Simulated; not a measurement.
**The substitutional impurity Sb_S in FeAsS (P2_1/c) at charge +1**

How does the lattice of FeAsS (P2_1/c) respond to Sb_S at charge +1, and which states lie at the filling edge? The model is a cell of 24 host atoms with 1 S taken out and 1 Sb put in.

Main program and level: unnamed code; plane-wave PAW DFT, LDA; relaxation and single points of a defect supercell at fixed charge in a uniform background.

## (1) The structure

The cell holds 24 atoms: 8 Fe, 8 As, 7 S and 1 Sb. Its edges and angles: a = 7.907 Å, b = 6.275 Å, c = 7.890 Å, α = 66.7°, β = 72.5°, γ = 66.5°. It derives from FeAsS (space group P2_1/c). Nearest the centre at fractional (0.519, 0.804, 0.347): Sb24 at 0.00 Å, Fe6 at 2.14 Å, Fe8 at 2.15 Å, Fe1 at 2.16 Å, As11 at 2.37 Å, As9 at 2.98 Å, As14 at 3.01 Å, S20 at 3.10 Å. The cell carries charge +1.

Screening for the image-charge correction: ε∞ = principal values (21.95, 22.17, 24.24), ε0 = principal values (32.80, 34.47, 35.91), computed on the host (DFPT, PBEsol, on the LDA cell), and a cell off the functional's own equilibrium shifts the ionic part.

The cell's shortest repeat is 6.3 Å.

The total moment is held at 2 μB.

## (2) Relaxation, LDA

Each atom starts 0.03 Å or so off its site in a random direction. Forces are taken at one point at (¼, ¼, ¼). The cell holds 1 electron fewer than the neutral one, with a uniform background that keeps it neutral on the whole. The moment is locked at 2 μB to get this spin state; other moments, where tried, are runs of their own.

qp1_M2.relax/input.yaml reads:

```yaml
crystal:
  lattice:
    - [-2.10569692, 5.54420288, 5.22958476]
    - [3.50863805, 0.0, 5.20205048]
    - [5.61433497, 5.54420288, -0.02753428]
  atoms:
    - { symbol: Fe, position: [0.2501495, 0.95264154, 0.2591486] }
    - { symbol: Fe, position: [0.7501495, 0.45264154, 0.7591486] }
    - { symbol: Fe, position: [0.2498505, 0.54735846, 0.2408514] }
    - { symbol: Fe, position: [0.7498505, 0.04735846, 0.7408514] }
    - { symbol: Fe, position: [0.2591486, 0.03806037, 0.7501495] }
    - { symbol: Fe, position: [0.7591486, 0.53806037, 0.2501495] }
    - { symbol: Fe, position: [0.2408514, 0.46193963, 0.7498505] }
    - { symbol: Fe, position: [0.7408514, 0.96193963, 0.2498505] }
    - { symbol: As, position: [0.17922866, 0.19283249, 0.45363353] }
    - { symbol: As, position: [0.67922866, 0.69283249, 0.95363353] }
    - { symbol: As, position: [0.45363353, 0.67430532, 0.67922866] }
    - { symbol: As, position: [0.95363353, 0.17430532, 0.17922866] }
    - { symbol: As, position: [0.04636647, 0.82569468, 0.82077134] }
    - { symbol: As, position: [0.54636647, 0.32569468, 0.32077134] }
    - { symbol: As, position: [0.32077134, 0.30716751, 0.04636647] }
    - { symbol: As, position: [0.82077134, 0.80716751, 0.54636647] }
    - { symbol: S, position: [0.4812877, 0.19573377, 0.65262121] }
    - { symbol: S, position: [0.9812877, 0.69573377, 0.15262121] }
    - { symbol: S, position: [0.15262121, 0.67035732, 0.4812877] }
    - { symbol: S, position: [0.65262121, 0.17035732, 0.9812877] }
    - { symbol: S, position: [0.34737879, 0.82964268, 0.0187123] }
    - { symbol: S, position: [0.84737879, 0.32964268, 0.5187123] }
    - { symbol: S, position: [0.0187123, 0.30426623, 0.84737879] }
    - { symbol: S, position: [0.5187123, 0.80426623, 0.34737879] }
  supercell: [1, 1, 1]
  defects: [{ substitution: { at: 23, symbol: Sb } }]
total_charge: 1
basis:
  ecutwfc: 420
  xc_grid: 2
hamiltonian:
  xc: lda
  pseudopotentials: { kind: paw, paw: { folder: soft_1 }, xc_functional: pbe }
kpoints:
  mp_grid: { grid: [1, 1, 1], shift: [0.25, 0.25, 0.25] }
magnetization:
  spin_polarized: true
  initial_magnetization: 2
  spin_locking: { lock_magnetization: hard }
scf:
  occupations: { method: fixed }
  max_iter: 60
output:
  forces: true
  charged_corrections:
    epsilon: [[21.97, 0.0, -0.06], [0.0, 24.24, 0.0], [-0.06, 0.0, 22.15]]
    static_epsilon: [[32.93, 0.0, -0.44], [0.0, 35.91, 0.0], [-0.44, 0.0, 34.34]]
relax:
  f_tol: 0.02
  max_steps: 80
  random_displacement: { amplitude: 0.03, seed: 2252 }
checkpoint:
  write: "../qp1_M2.relax.run"
  compress: false
  write_wavefunctions: true
  write_every: 100000
```

On the command line:

```
dft run input.yaml --threads 4 --pin off --max-ram 15073MiB --backend cpu --events-out ev --progress --plain --runs-dir out
```

Numbers of over 12 decimals in the logs are rounded to 6 here.

Output:

```text
[... repeated set-up lines and file paths are left out, and long positions are rounded to six places ...]
Engine: dft, aarch64-unknown-linux-gnu
Pseudopotentials: kind: paw
Pseudopotential: Fe, paw, valence charge 16, recommended cutoff 420 eV (normal), soft_1/Fe.paw
Pseudopotential: As, paw, valence charge 15, recommended cutoff 420 eV (normal), soft_1/As.paw
Pseudopotential: S, paw, valence charge 6, recommended cutoff 420 eV (normal), soft_1/S.paw
Pseudopotential: Sb, paw, valence charge 15, recommended cutoff 420 eV (normal), soft_1/Sb.paw
Functional definition: SPW92
  exchange = slater_x
  correlation = pw_c
Crystal: 24 atoms, lattice volume = 324.920 Å³
Basis set: ecut = 420 eV, 6375 PW (Γ), exchange–correlation on 108×90×108 points (8 copies of the dense FFT grid, shifted against one another)
Bands: 184, of which v1, the nominal top of the filled ones, is band 152 counted from 1 (151 counted from 0)
Symmetry: 1 space group operations
k-points: 1
Non-local potential: Fe, projectors of the file, l = 0: 3, l = 1: 2, l = 2: 3, l = 3: 1
Non-local potential: As, projectors of the file, l = 0: 2, l = 1: 2, l = 2: 3, l = 3: 1
Non-local potential: S, projectors of the file, l = 0: 2, l = 1: 2, l = 2: 1
Non-local potential: Sb, projectors of the file, l = 0: 2, l = 1: 2, l = 2: 2, l = 3: 1
PAW form: soft (Blöchl's): semilocal exchange-correlation on the pseudo side does not see the compensation charge
PAW frozen core: Fe, regenerated for the run's functional, and the local potential with it (the file was generated under x = pbe(κ = 0.804, μ = 0.219515), c = pbe(β = 0.066725))
PAW frozen core: As, regenerated for the run's functional, and the local potential with it (the file was generated under x = pbe(κ = 0.804, μ = 0.219515), c = pbe(β = 0.066725))
PAW frozen core: S, regenerated for the run's functional, and the local potential with it (the file was generated under x = pbe(κ = 0.804, μ = 0.219515), c = pbe(β = 0.066725))
PAW frozen core: Sb, regenerated for the run's functional, and the local potential with it (the file was generated under x = pbe(κ = 0.804, μ = 0.219515), c = pbe(β = 0.066725))
PAW one-centre angular grid: Fe, 590 points (default); XC on 64 Gauss nodes
PAW one-centre angular grid: As, 590 points (default); XC on 64 Gauss nodes
PAW one-centre angular grid: S, 110 points (default); XC on 64 Gauss nodes
PAW one-centre angular grid: Sb, 590 points (default); XC on 64 Gauss nodes
Initial density: superposition of atomic densities (chi_scale 0.1, normalization cell, long waves kept (reshape's long-wave potential 0.08 eV rms))
Starting moments: Σ|m| = 2 μB on 24 of 24 sites
Initial wavefunctions: pseudopotential atomic-orbital guess
Functional: x = slater, c = lda
SCF iter   1: F=—  HF=-86027.237350 eV  |F-HF|=—  |Δ(HF+E_count)|=         —  Δρ=1.16e-1 (↑1.14e-1 ↓1.16e-1)  dr2=2.28e2  dr2_m=1.11e-1  M=2.000 μB ∫|m|=2.003 μB  β_m=0.30  ethr=3.10e-3  ⟨swp⟩=5.0  Hψ=1126  notcnv=0  defer=48
preconditioner: auto → Resta (q_TF=auto, 2.698 Å⁻¹)  ε∞=9.9  [insulator: Δε(μ)=0.167 eV  Ē_g=8.435 eV  n_scr=114 (ndim 8)  ℏωp=25.2 eV  f_vac=0.000  ε∞_Penn≈9.9]
spin=Collinear: Resta preconditioning applied to the charge; magnetization (m = ρ↑ − ρ↓) channel mixes plain (no charge-response kernel on spin).
SCF iter   2: F=—  HF=-86010.557359 eV  |F-HF|=—  |Δ(HF+E_count)|=    1.67e1  Δρ=9.17e-2 (↑7.74e-2 ↓9.17e-2)  dr2=6.44e1  dr2_m=3.66e-1  M=2.000 μB ∫|m|=2.010 μB  β_m=0.25  ethr=3.10e-3  ⟨swp⟩=4.0  Hψ=791  notcnv=0  defer=57
SCF iter   3: F=—  HF=-86002.429308 eV  |F-HF|=—  |Δ(HF+E_count)|=    8.13e0  Δρ=2.84e-2 (↑2.67e-2 ↓2.84e-2)  dr2=1.53e1  dr2_m=9.50e-2  M=2.000 μB ∫|m|=2.005 μB  β_m=0.45  ethr=3.10e-3  ⟨swp⟩=3.5  Hψ=743  notcnv=0  defer=58
SCF iter   4: F=—  HF=-86002.627763 eV  |F-HF|=—  |Δ(HF+E_count)|=   1.98e-1  Δρ=7.30e-2 (↑6.02e-2 ↓7.30e-2)  dr2=6.98e1  dr2_m=2.60e-1  M=2.000 μB ∫|m|=2.020 μB  β_m=0.15  ethr=3.10e-3  ⟨swp⟩=3.0  Hψ=1062  notcnv=0  defer=57  recentre
SCF iter   5: F=—  HF=-85999.585568 eV  |F-HF|=—  |Δ(HF+E_count)|=    3.04e0  Δρ=2.20e-2 (↑1.65e-2 ↓2.20e-2)  dr2=4.56e0  dr2_m=1.26e-1  M=2.000 μB ∫|m|=2.023 μB  β_m=0.26  ethr=3.10e-3  ⟨swp⟩=3.0  Hψ=620  notcnv=0  defer=59
SCF iter   6: F=—  HF=-85998.665382 eV  |F-HF|=—  |Δ(HF+E_count)|=   9.20e-1  Δρ=2.81e-2 (↑1.54e-2 ↓2.81e-2)  dr2=8.22e0  dr2_m=1.66e-1  M=2.000 μB ∫|m|=2.078 μB  β_m=0.20  ethr=1.50e-3  ⟨swp⟩=3.0  Hψ=707  notcnv=0  defer=59
SCF iter   7: F=—  HF=-85998.437524 eV  |F-HF|=—  |Δ(HF+E_count)|=   2.28e-1  Δρ=9.62e-3 (↑4.48e-3 ↓9.62e-3)  dr2=6.13e-1  dr2_m=4.50e-2  M=2.000 μB ∫|m|=2.079 μB  β_m=0.26  ethr=1.50e-3  ⟨swp⟩=2.5  Hψ=380  notcnv=0  defer=58
SCF iter   8: F=—  HF=-85998.415218 eV  |F-HF|=—  |Δ(HF+E_count)|=   2.23e-2  Δρ=9.94e-3 (↑7.03e-3 ↓9.94e-3)  dr2=1.15e0  dr2_m=1.44e-2  M=2.000 μB ∫|m|=2.087 μB  β_m=0.25  ethr=2.02e-4  ⟨swp⟩=3.0  Hψ=413  notcnv=0  defer=60
SCF iter   9: F=—  HF=-85998.361046 eV  |F-HF|=—  |Δ(HF+E_count)|=   5.42e-2  Δρ=6.52e-3 (↑2.90e-3 ↓6.52e-3)  dr2=2.55e-1  dr2_m=2.12e-2  M=2.000 μB ∫|m|=2.112 μB  β_m=0.24  ethr=2.02e-4  ⟨swp⟩=2.5  Hψ=404  notcnv=0  defer=58
SCF iter  10: F=—  HF=-85998.344333 eV  |F-HF|=—  |Δ(HF+E_count)|=   1.67e-2  Δρ=3.71e-3 (↑2.07e-3 ↓3.71e-3)  dr2=9.85e-2  dr2_m=7.23e-3  M=2.000 μB ∫|m|=2.127 μB  β_m=0.20  ethr=8.39e-5  ⟨swp⟩=2.0  Hψ=421  notcnv=0  defer=60
SCF iter  11: F=—  HF=-85998.337757 eV  |F-HF|=—  |Δ(HF+E_count)|=   6.58e-3  Δρ=2.03e-3 (↑1.25e-3 ↓2.03e-3)  dr2=1.83e-2  dr2_m=4.56e-3  M=2.000 μB ∫|m|=2.133 μB  β_m=0.52  ethr=3.24e-5  ⟨swp⟩=2.0  Hψ=427  notcnv=0  defer=60
SCF iter  12: F=—  HF=-85998.341129 eV  |F-HF|=—  |Δ(HF+E_count)|=   3.37e-3  Δρ=2.50e-3 (↑1.41e-3 ↓2.50e-3)  dr2=5.29e-2  dr2_m=3.28e-3  M=2.000 μB ∫|m|=2.144 μB  β_m=0.64  ethr=6.00e-6  ⟨swp⟩=3.0  Hψ=448  notcnv=0  defer=60
SCF iter  13: F=—  HF=-85998.353780 eV  |F-HF|=—  |Δ(HF+E_count)|=   1.27e-2  Δρ=6.03e-3 (↑3.49e-3 ↓6.03e-3)  dr2=3.68e-1  dr2_m=8.74e-3  M=2.000 μB ∫|m|=2.147 μB  β_m=0.35  ethr=6.00e-6  ⟨swp⟩=3.0  Hψ=631  notcnv=0  defer=60  recentre
SCF iter  14: F=—  HF=-85998.340768 eV  |F-HF|=—  |Δ(HF+E_count)|=   1.30e-2  Δρ=7.89e-4 (↑7.20e-4 ↓7.89e-4)  dr2=4.59e-3  dr2_m=7.89e-4  M=2.000 μB ∫|m|=2.157 μB  β_m=0.44  ethr=6.00e-6  ⟨swp⟩=3.0  Hψ=613  notcnv=0  defer=60
SCF iter  15: F=—  HF=-85998.342758 eV  |F-HF|=—  |Δ(HF+E_count)|=   1.99e-3  Δρ=1.96e-3 (↑1.37e-3 ↓1.96e-3)  dr2=4.22e-2  dr2_m=4.95e-4  M=2.000 μB ∫|m|=2.173 μB  β_m=0.30  ethr=1.51e-6  ⟨swp⟩=2.0  Hψ=642  notcnv=0  defer=60  recentre
[...]
SCF iter   9: F=—  HF=-86000.451724 eV  |F-HF|=—  |Δ(HF+E_count)|=   1.02e-7  Δρ=1.43e-5 (↑1.43e-5 ↓1.31e-5)  dr2=2.83e-6  dr2_m=4.09e-8  M=2.000 μB ∫|m|=2.261 μB  β_m=0.48  ethr=1.40e-10  ⟨swp⟩=2.0  Hψ=589  notcnv=0  defer=50
SCF iter  10: F=—  HF=-86000.451724 eV  |F-HF|=—  |Δ(HF+E_count)|=   9.63e-8  Δρ=4.96e-6 (↑4.03e-6 ↓4.96e-6)  dr2=2.52e-7  dr2_m=1.46e-8  M=2.000 μB ∫|m|=2.261 μB  β_m=0.53  ethr=1.40e-10  ⟨swp⟩=2.0  Hψ=497  notcnv=0  defer=50
SCF iter  11: F=—  HF=-86000.451724 eV  |F-HF|=—  |Δ(HF+E_count)|=   3.81e-8  Δρ=9.60e-6 (↑6.63e-6 ↓9.60e-6)  dr2=1.01e-6  dr2_m=1.24e-8  M=2.000 μB ∫|m|=2.261 μB  β_m=0.37  ethr=8.30e-11  ⟨swp⟩=2.0  Hψ=586  notcnv=0  defer=50  recentre
SCF iter  12: F=—  HF=-86000.451724 eV  |F-HF|=—  |Δ(HF+E_count)|=   4.11e-8  Δρ=3.18e-6 (↑3.18e-6 ↓2.28e-6)  dr2=1.04e-7  dr2_m=3.36e-9  M=2.000 μB ∫|m|=2.261 μB  β_m=0.36  ethr=8.30e-11  ⟨swp⟩=2.0  Hψ=418  notcnv=0  defer=50
iter 13 did not close the SCF: its close was put off for a magnetic moment that had not settled (scf_convergence_deferred on its scf_iter line)
SCF iter  13: F=-86000.451724 eV  HF=-86000.451724 eV  |F-HF|=7.80e-8  |Δ(HF+E_count)|=  3.64e-10  Δρ=3.01e-6 (↑1.93e-6 ↓3.01e-6)  dr2=7.85e-8  dr2_m=3.08e-9  M=2.000 μB ∫|m|=2.261 μB  β_m=0.30  ethr=3.29e-11  ⟨swp⟩=4.0  Hψ=1009  notcnv=0
SCF iter  14: F=-86000.451724 eV  HF=-86000.451724 eV  |F-HF|=5.36e-8  |Δ(HF+E_count)|=   1.85e-9  Δρ=2.01e-6 (↑1.82e-6 ↓2.01e-6)  dr2=5.49e-8  dr2_m=7.53e-10  M=2.000 μB ∫|m|=2.261 μB  ethr=2.58e-11  ⟨swp⟩=2.0  Hψ=964  notcnv=0
SCF 10 converged in 14 iterations: F = -86000.451724 eV  dr2 = 5.49e-8
relax step  10: F+E_penalty+E_count = -86000.45172391 eV  Δ(F+E_penalty+E_count) = -1.677e-4 eV  max|allowed force component| = 1.948e-2 eV/Å  Δτ_max = 0.0047 Å  (14 SCF iters, accepted)
NSCF: frozen V_eff on 1 k-points
the band table was solved once a step of the walk had ended and its energy, with any forces and stress, was formed, with the checks that follow a solve (1570 applications of the Hamiltonian). They found nothing against the state; [...]
SCF converged after 14 iterations
Stability checked in part: among states of this total moment the steps that led to this state did not find it unstable. No probe was made; neither looks for a lower state of another moment (fixed_total_moment; see scf.lower_state_search)
Magnetization: 2.0000 μB (153.0000 up, 151.0000 down)
Absolute magnetization: 2.2770 μB (∫|ρ↑−ρ↓|, with the PAW one-centre terms)
Spin contamination: 0.0286 ħ² per cell (⟨S²⟩ above its minimum at these occupations)
Per-site moments (μB) at R_I (Å): [(0.306525, 0.862622), (0.115215, 0.881644), (0.059837, 0.882386), [... 21 left out ...]
Free energy (F): -86000.451724 eV
Harris-Foulkes:  -86000.451724 eV  (|F-HF|=5.36e-8)
Internal energy: -86000.451724 eV  (E = F + TS)
E sigma→0 (E₀):  -86000.451724 eV
Fermi energy:    14.617587 (↑ 14.617587, ↓ 14.487598) eV
--- Per-component energies (eV) ---
  E_band       = -3298.201001
  E_kinetic    = 4424.071620
  E_local      = -37017.951410  (includes V_loc(G=0)·N_el)
  E_nonlocal   = -134.483770
  E_hartree    = 17930.071302
  E_xc         = -2190.935690
  E_vxc        = -2443.758191  (∫ρ·V_xc dr)
  E_paw        = -34463.548131  (= ΣΔE_a)
  E_vpaw       = -3986.219967  (= ΣTr[D̂ρ^β])
  E_aug_tail   = -0.007406  (compensation charges beyond the density's cutoff)
  E_ewald      = -34569.113555
  E_core_change = 21.445317  (= ΣΔE_core)
  E_smearing   = -0.000000  (= −TS)
  E_closure    = -0.000000  (closes the sum)
  E_deformation_potential = 22.391324  (in the stress; not in F)
  Σ components = -86000.451724   (vs F -86000.451724, Δ=0.00e0)
--- Forces (eV/Å), atoms counted from 1 ---
  atom   1  Fe    -0.00328025     0.00947238     0.00055703
  atom   2  Fe    -0.00373362     0.00066749    -0.00387590
  atom   3  Fe    -0.00085830    -0.00219655    -0.00722391
  atom   4  Fe    -0.00139696     0.00067437     0.00494772
  atom   5  Fe     0.00137634    -0.00197703    -0.00658733
  atom   6  Fe     0.00119286     0.00302117     0.00397689
  atom   7  Fe    -0.00400208    -0.00408779     0.00906959
  atom   8  Fe     0.01948531    -0.00386867    -0.00401994
  atom   9  As    -0.00216086    -0.00186859     0.00103913
  atom  10  As    -0.00161158    -0.00296944     0.00194418
  atom  11  As     0.00573738     0.00695423     0.00264333
  atom  12  As     0.00090165    -0.00102017     0.00007739
  atom  13  As     0.00064129     0.00072849    -0.00223891
  atom  14  As     0.00094640    -0.00225234     0.00361973
  atom  15  As     0.00381644     0.00736825    -0.00231572
  atom  16  As     0.00272630     0.00525572    -0.00262588
  atom  17  S     -0.00674405     0.00523569    -0.00169550
  atom  18  S     -0.00588507     0.00090920     0.00150714
  atom  19  S     -0.00154162    -0.00024621    -0.00228060
  atom  20  S     -0.00036342    -0.00470760    -0.00686054
  atom  21  S     -0.00251683    -0.00066616    -0.00079481
  atom  22  S      0.00189610    -0.00226971    -0.00022474
  atom  23  S     -0.00239405    -0.00162313     0.01014536
  atom  24  Sb    -0.00221271    -0.01050894     0.00121222
  max |Σ_I F_I| component: 2.47e-5 eV/Å
--- Charged-cell corrections in eV (Makov–Payne, q = +1.000 e, ε = [[32.930, 0.000, -0.440], [0.000, 35.910, 0.000], [-0.440, 0.000, 34.340]]) ---
  F (periodic)     = -86000.451724  (uncorrected; the corrections below are reported, never added to it)
  E_corr1          = +0.086556  (monopole, q²α_M/2ε̄L, of the cell on which ε is isotropic)
  F Makov-Payne    = -86000.365168  (F + E_corr1; no measured alignment; for a localised charge, not one spread in a band: unchecked)
  no potential alignment in this run, which stands beside a crystal: run the host's input off dft write-host-input, and read the two finished runs by dft place-levels (neither reads a slab, a wire or a sheet, whose cell leaves a vacuum)
--- Band table (eV) ---
  k-point 0 ↑: bands = ["-71.4856", "-71.4579", "-71.4317", "-71.3404", [... 176 left out ...] "20.3868", "21.2910", "21.7622", "21.8750"]
  k-point 0 ↓: bands = ["-71.2365", "-71.2345", "-71.2179", "-71.2120", [... 176 left out ...] "20.4390", "21.3374", "21.7974", "21.9149"]
--- Relaxed structure (10 steps of the walk, 8 accepted, 0 SCFs on fresh bases) ---
  F+E_penalty+E_count = -86000.45172391 eV   max|allowed force component| = 1.948e-2 eV/Å
  atoms:
    - { symbol: Fe, position: [0.232555, 0.949805, 0.257092] }
    - { symbol: Fe, position: [0.750156, 0.451347, 0.757178] }
    - { symbol: Fe, position: [0.248632, 0.544446, 0.240739] }
    - { symbol: Fe, position: [0.749660, 0.047188, 0.739991] }
    - { symbol: Fe, position: [0.256545, 0.037740, 0.752115] }
    - { symbol: Fe, position: [0.773233, 0.512012, 0.239887] }
    - { symbol: Fe, position: [0.241030, 0.458345, 0.752541] }
    - { symbol: Fe, position: [0.758462, 0.984268, 0.242307] }
    - { symbol: As, position: [0.172501, 0.186220, 0.456254] }
    - { symbol: As, position: [0.679655, 0.687651, 0.953194] }
    - { symbol: As, position: [0.446167, 0.657717, 0.708330] }
    - { symbol: As, position: [0.967043, 0.181071, 0.159959] }
    - { symbol: As, position: [0.045725, 0.829112, 0.820341] }
    - { symbol: As, position: [0.536237, 0.335856, 0.325842] }
    - { symbol: As, position: [0.322470, 0.306779, 0.046464] }
    - { symbol: As, position: [0.825273, 0.811683, 0.543249] }
    - { symbol: S, position: [0.481721, 0.187157, 0.653524] }
    - { symbol: S, position: [0.982966, 0.690157, 0.147501] }
    - { symbol: S, position: [0.151456, 0.659131, 0.484686] }
    - { symbol: S, position: [0.657351, 0.164957, 0.981524] }
    - { symbol: S, position: [0.346621, 0.834577, 0.019835] }
    - { symbol: S, position: [0.847140, 0.332596, 0.515424] }
    - { symbol: S, position: [0.017490, 0.313079, 0.841184] }
    - { symbol: Sb, position: [0.513955, 0.815878, 0.362726] }
```

Wall time 3 min (4 threads of Arm Neoverse N1, shared host); peak memory 1 GiB; 11 min of CPU time.

Step by step:

```tsv
step	energy less that of the first step (eV)	largest force component (eV/Å)
1	0.0000	5.6354
2	-1.8754	0.8078
3	-2.0236	0.4229
4	-1.9466	1.0242
5	-2.0816	0.2377
6	-2.0803	0.2499
7	-2.1083	0.0828
8	-2.1096	0.0691
9	-2.1105	0.0313
10	-2.1107	0.0195
```

Relaxation steps 4, 6 were tried and not accepted.

The atoms that moved most (Å, from the sites as typed, ahead of the random displacement, the mean shift of all atoms taken out):

```tsv
atom	dx	dy	dz	length
Fe8	0.002	0.054	0.212	0.219
As11	0.124	0.119	-0.122	0.211
Fe6	-0.176	0.020	-0.058	0.186
As12	-0.110	-0.034	0.110	0.159
Sb24	0.140	0.057	0.039	0.156
Fe1	0.019	-0.110	-0.103	0.152
As14	0.088	-0.029	0.003	0.093
As9	0.009	-0.024	-0.066	0.071
```

Final coordinates:

```xyz
24
Lattice="-2.1057 5.5442 5.2296 3.5086 0.0000 5.2021 5.6143 5.5442 -0.0275" Properties=species:S:1:pos:R:3 pbc="T T T"
Fe    4.2862    2.7147    6.1500
Fe    4.2551    8.3570    6.2501
Fe    2.7383    2.7132    4.1258
Fe    2.7416    8.2589    4.1455
Fe    3.8148    5.5922    1.5172
Fe    1.5151    5.6169    6.7006
Fe    5.3256    5.5086    3.6241
Fe    3.2167    5.5485    9.0800
As    2.8517    3.4859    1.8583
As    6.3331    9.0528    7.1053
As    5.3450    6.4008    5.7352
As   -0.5029    6.2483    5.9948
As    7.4184    4.8016    4.5296
As    1.8786    4.7795    4.5425
As    0.6582    2.0454    3.2810
As    4.1601    7.5874    8.5233
S     3.3114    6.2940    3.4748
S     1.1798    6.2675    8.7267
S     4.7149    3.5269    4.2075
S     4.7052    9.0863    4.2688
S     2.3097    2.0317    6.1536
S     2.2769    7.5543    6.1462
S     5.7843    4.7607    1.6970
Sb    3.8169    4.8605    6.9220
```

The largest force component ends at 0.0195 eV/Å, within the tolerance of 0.02 eV/Å. The energy fell by 2.11 eV, counted from the randomly displaced start.

Neighbours of Sb24 at the end:

```tsv
atom	distance (Å)
Fe1	2.328
Fe8	2.343
Fe6	2.433
As11	2.473
As9	2.894
As14	3.070
S20	3.140
S19	3.155
As16	3.181
S22	3.198
```

[end of part 1 of 2]

[Logs are printed without paths, hosts, clocks, repeated set-up lines and the standing remarks that a program may print on its own settings, such as how far it seeks lower states.]

[Hosts, paths, dates, database ids (printed as entryN), source tags and the programs' standing remarks are cut or masked in the printed files.]

[A defect's name tells the site on which it was built; relaxed atoms can leave that site.]

[For some hosts the program warned that the k-mesh of the response run may be too coarse for force constants and the static dielectric constant; such warnings are not shown here.]
